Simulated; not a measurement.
# H_i (8-fold void) (0) in a 72-atom cell of SiO2 (P3_221), part 3 of 3

Wanted: the geometry of H_i (8-fold void) at charge 0 in SiO2 (P3_221), and the states that it brings. We take a cell of 72 host atoms with 1 H put in.

Plane-wave PAW DFT, PBEsol and r2SCAN; relaxation and single points of a defect supercell.

So far. Step 3 (Single point): Under PBEsol at the first k-point of a 2×2×2 shifted mesh, the highest filled state is spin up, spread over 2 of 73 atoms, and the lowest empty one, 3.06 eV above it, is spin down, spread over 2 of 73 atoms.

### 4. Levels and charges at this geometry, r2SCAN

Level of this step: plane-wave PAW DFT, r2SCAN; single point of a neutral defect supercell on the structure relaxed with PBEsol.

r2SCAN on the same structure is run to see how far the result rests on the functional, though not on the errors that semilocal functionals share; the sampling changes too, to one point at (¼, ¼, ¼), so differences hold both changes. This run also reports how far each state near the gap is spread, and the spin density at the nuclei.

The sampling is now one point at (¼, ¼, ¼).

q0_M1.r2scan/input.yaml

```yaml
crystal:
  checkpoint: "../q0_M1.relax.run"
  host: checkpoint
basis:
  ecutwfc: 500
  xc_grid: 2
hamiltonian:
  xc: r2scan
kpoints:
  mp_grid: { grid: [1, 1, 1], shift: [0.25, 0.25, 0.25] }
magnetization:
  spin_polarized: true
  initial_magnetization: 1
  spin_locking: { lock_magnetization: hard }
scf:
  occupations: { method: fermi_dirac, width: 0.01 }
  max_iter: 80
output:
  forces: true
  eigenvalues: true
  charged_corrections:
    epsilon: [2.49, 2.49, 2.52]
    static_epsilon: [4.62, 4.62, 4.85]
    defect_position: [1.0, 0.173757, 0.416667]
  eigenstates: { localisation: true }
  populations: true
  efg: {}
  band_densities: [{ bands: [v1, v1] }, { bands: [c1, c1] }]
  write_density: true
  write_potential: true
  volumetric_format: npy
  elf: true
checkpoint:
  write: "../q0_M1.r2scan.run"
  compress: false
  write_wavefunctions: false
  write_every: 100000
```

Started as:

```console
dft run input.yaml --threads 8 --pin off --max-ram 22609MiB --backend cpu --events-out ev --progress --plain --runs-dir out
```

Numbers of over 12 decimals in the logs are rounded to 6 here.

The program printed:

```text
[...]
Warning: This run holds its total moment fixed (magnetization.spin_locking.lock_magnetization: hard) and mixes its density by anderson or broyden (scf.mixing.algorithm, typed or taken by auto). [...]
[...]
Crystal: 73 atoms, lattice volume = 922.944 Å³
Basis set: ecut = 500 eV, 23415 PW (Γ), exchange–correlation on 150×150×160 points (8 copies of the dense FFT grid, shifted against one another)
Bands: 266, of which v1, the nominal top of the filled ones, is band 193 counted from 1 (192 counted from 0)
Symmetry: 1 space group operations
[...]
k-points: 1
[...]
Starting moments: Σ|m| = 1 μB on 1 of 73 sites
[...]
--- Löwdin populations: 73 sites ---
  site symbol       q [e]    m [muB]
     0     Si      2.1459    -0.0032
     1     Si      2.1417    -0.0000
  [... 1 atom left out ...]
     3      O      6.8163     0.0194
[...]
6      O      6.8192     0.0211
[...]
10     Si      2.1603     0.0008
[...]
14      O      6.8156     0.0231
[...]
38     Si      2.1605     0.0010
  [... 3 atoms left out ...]
    42      O      6.8191     0.0080
  [... 1 atom left out ...]
    44      O      6.8156     0.0230
  [... 7 atoms left out ...]
    52      O      6.8160     0.0191
  [... 5 atoms left out ...]
    58      O      6.8192     0.0217
  [... 13 atoms left out ...]
    72      H      0.9939     0.8564
  spilling = 0.013430 (of n_electrons = 385.000000)
--- Band densities, each state counted as filled ---
  window                                       electrons  max residual (eV)  cut levels
  bands: [v1, v1]                    1.000000 + 1.000000             3.5e-4           0
  bands: [c1, c1]                    1.000000 + 1.000000             1.3e-4           0
[key lines of the parts left out:]
SCF converged after 13 iterations
Magnetization: 1.0000 μB (193.0000 up, 192.0000 down)
Free energy (F): -42735.553368 eV
Fermi energy:    5.405510 (↑ 6.309196, ↓ 4.690166) eV
```

It took 50 s on 8 threads of Arm Neoverse V2, shared host; peak memory 3.7 GiB.

Under r2SCAN at one point at (¼, ¼, ¼) the largest force component on this structure is 0.17 eV/Å, so it isn't at rest in these settings.

Under r2SCAN at one point at (¼, ¼, ¼), the highest filled state is spin up, spread over 3 of 73 atoms, and the lowest empty one, 4.18 eV above it, is spin down, spread over 2 of 73 atoms.

The largest moments in the atoms' spheres: H73 0.73, O59 0.02, O7 0.02, O15 0.02, O45 0.02, O4 0.02 μB.

Contact couplings A = (2/3) μ0 ge μB gN μN ρs / (2S h), for each element's most abundant magnetic isotope:

| atom | isotope | distance from the centre (Å) | contact spin density (e/Å³) | A (MHz) |
| --- | --- | --- | --- | --- |
| H73 | 1H | 0.01 | 2.21 | 1461.5 |
| O59 | 17O | 2.34 | 0.379 | -34.0 |
| O7 | 17O | 2.34 | 0.370 | -33.3 |
| O4 | 17O | 2.36 | 0.193 | -17.3 |
| O53 | 17O | 2.37 | 0.189 | -17.0 |

Spin density in the ac plane at fractional y = 0.174, through the centre, with atoms of O and H within 0.45 Å of it.

Values in units of 1e-1 e/Å³, 13 rows by 16 columns, each cell a mean:
```
0.0 0.0 0.0 0.0 0.0 0.0 0.0 0.0 0.0 0.0 0.0 0.0 0.0 0.0 0.0 0.0
0.0 0.0 0.0 0.0 0.0 0.0 0.0 0.0 0.0 0.0 0.0 0.0 0.0 0.0 0.0 0.0
0.0 0.0 0.0 0.0 0.0 0.0 0.0 0.0 0.0 0.0 0.0 0.0 0.0 0.0 0.0 0.0
0.0 0.0 0.0 0.0 0.0 0.0 0.0 0.0 0.0 0.0 0.0 0.0 0.0 0.0 0.0 0.0
0.0 0.0 0.1 0.0 0.0 0.0 0.0 0.0 0.0 0.0 0.0 0.0 0.0 0.0 0.0 0.0
0.0 0.2 0.1 0.0 0.0 0.0 0.0 0.0 0.0 0.0 0.0 0.0 0.0 0.0 0.0 0.0
1.2 0.3 0.0 0.0 0.0 0.0 0.0 0.0 0.0 0.0 0.0 0.0 0.0 0.0 0.1 0.9
6.4 0.9 0.0 0.2 0.0 0.0 0.0 0.0 0.0 0.0 0.0 0.0 0.1 0.0 0.5 4.0
0.9 0.2 0.0 0.1 0.0 0.0 0.0 0.0 0.0 0.0 0.0 0.0 0.0 0.0 0.1 0.7
0.0 0.0 0.0 0.0 0.0 0.0 0.0 0.0 0.0 0.0 0.0 0.0 0.0 0.0 0.0 0.0
0.0 0.0 0.0 0.0 0.0 0.0 0.0 0.0 0.0 0.0 0.0 0.0 0.0 0.0 0.0 0.0
0.0 0.0 0.0 0.0 0.0 0.0 0.0 0.0 0.0 0.0 0.0 0.0 0.0 0.0 0.0 0.0
0.0 0.0 0.0 0.0 0.0 0.0 0.0 0.0 0.0 0.0 0.0 0.0 0.0 0.0 0.0 0.0
```
Columns run along a (9.9 Å), rows up along c (10.9 Å). Atoms in or near the plane, at fractional coordinates: O at (0.13, 0.11), O at (0.21, 0.39), O at (0.14, 0.61), O at (0.21, 0.89), O at (0.63, 0.11), O at (0.71, 0.40), O at (0.63, 0.61), O at (0.70, 0.89), H at (0.00, 0.42).

### 5. What came out

| Quantity | Value |
| --- | --- |
| charge | 0 |
| total moment | 1.00 μB, locked in the input |
| energy gained in the first finished relaxation of this state as set up | 3.01 eV, from the start as set up |
| largest displacement from the places given at the start (PBEsol) | 0.09 Å |
| neighbours of H73 (PBEsol) | O 2.33, O 2.33, O 2.37, O 2.37, O 2.42, O 2.42, Si 2.47, Si 2.47 Å |
| highest filled state at the first k-point (PBEsol, 2×2×2 shifted mesh) | spin up, spread over 2 of 73 atoms |
| lowest empty state at the first k-point (PBEsol, 2×2×2 shifted mesh) | 3.06 eV above it, spin down, spread over 2 of 73 atoms |
| largest moment in an atom's sphere (PBEsol, 2×2×2 shifted mesh) | 0.69 μB on H73 |
| largest contact hyperfine coupling (PBEsol, 2×2×2 shifted mesh) | 1353 MHz (1H, H73) |
| highest filled state at the first k-point (r2SCAN, one point at (¼, ¼, ¼)) | spin up, spread over 3 of 73 atoms |
| lowest empty state at the first k-point (r2SCAN, one point at (¼, ¼, ¼)) | 4.18 eV above it, spin down, spread over 2 of 73 atoms |
| largest moment in an atom's sphere (r2SCAN, one point at (¼, ¼, ¼)) | 0.73 μB on H73 |

What this shows: At charge 0 the cell relaxes by 3.01 eV from its start (a figure that depends in part on that start) in its first finished relaxation; after the last one (PBEsol) atoms stand up to 0.09 Å from the places given at the start; at the first k-point (PBEsol, 2×2×2 shifted mesh) the highest filled state is spread over 2 of 73 atoms and the lowest empty one lies 3.06 eV above it. The energy fell by 3.010 eV from the randomly displaced start; against the sites as typed, O53 ends farthest off, by 0.09 Å, once the mean shift is taken out. Keep in mind (PBEsol results): PBEsol makes the gap too small and tends to spread out bound carriers.

[Logs are printed without paths, hosts, clocks, repeated set-up lines and the standing remarks that a program may print on its own settings, such as how far it seeks lower states.]

[Hosts, paths, dates, database ids (printed as entryN), source tags and the programs' standing remarks are cut or masked in the printed files.]

[A defect's name tells the site on which it was built; relaxed atoms can leave that site.]

[For some hosts the program warned that the k-mesh of the response run may be too coarse for force constants and the static dielectric constant; such warnings are not shown here.]
